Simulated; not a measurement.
The compound is VO2 (P4_2/mnm).

The database entry behind the starting cell differs from later determinations by our own check (a about 0.6 % short), so it need not match the best structure at ambient conditions.

It takes space group P4_2/mnm (No. 136, tetragonal). The conventional cell has a = 4.530 Å, b = 4.530 Å, c = 2.869 Å, α = 90.00°, β = 90.00°, γ = 90.00°. Nearest to V lie 6 O at 1.90 to 1.95 Å. Nearest to O lie 3 V at 1.90 to 1.95 Å. Farther neighbours and most contacts between anions are not listed.

```yaml
crystal:
  lattice:
    - [2.26500, 2.26500, 3.20319]
    - [-2.26500, -2.26500, 3.20319]
    - [2.02869, -2.02869, 0.00000]
  atoms:
    - { symbol: V, position: [0.00000, 0.00000, 0.00000] }
    - { symbol: V, position: [0.50000, 0.50000, 0.50000] }
    - { symbol: O, position: [0.30500, 0.30500, 0.00000] }
    - { symbol: O, position: [0.19500, 0.80500, 0.50000] }
    - { symbol: O, position: [0.69500, 0.69500, 0.00000] }
    - { symbol: O, position: [0.80500, 0.19500, 0.50000] }
```

The cell and positions come from the Crystallography Open Database and are kept as given unless a step says otherwise. The program's search for lower electronic states was switched off, so nothing shows that the state found is the lowest. PAW set soft_2, made with PBE.

A constrained-RPA run (non-magnetic LDA; V d, bands v1 to c9, 4×4×6 mesh, medium accuracy) builds 10 functions on bands 5.7 eV wide, with 2.0 electrons in the window. The bare on-site interaction is 16.9 eV and the bare J 0.55 eV.

What U and J survive the screening?

On the V d shell, U = 3.28 eV (19 % of the bare value), U′ = 2.41 eV, J = 0.41 eV.

The parent state is non-magnetic and the interaction static (zero frequency); U depends on the window and the orbitals, so it belongs to this model alone.

Measured cost: 8.6 min on 8 threads of Arm Neoverse V1, shared host (SCF and constrained RPA, LDA, VO2, 6 atoms, k-mesh 8×8×12, cutoff 420 eV, screening k-mesh 4×4×6).

[Paths, hosts, dates, memory and timing lines, banners, echoed tables and standing remarks are left out of the program output.]

[Logs are printed without paths, hosts, clocks, repeated set-up lines and the standing remarks that a program may print on its own settings, such as how far it seeks lower states.]

[Runs of the session that timed out or met a known fault of the program may be left out.]

[Hosts, paths, dates, database ids (printed as entryN), source tags and the programs' standing remarks are cut or masked in the printed files.]
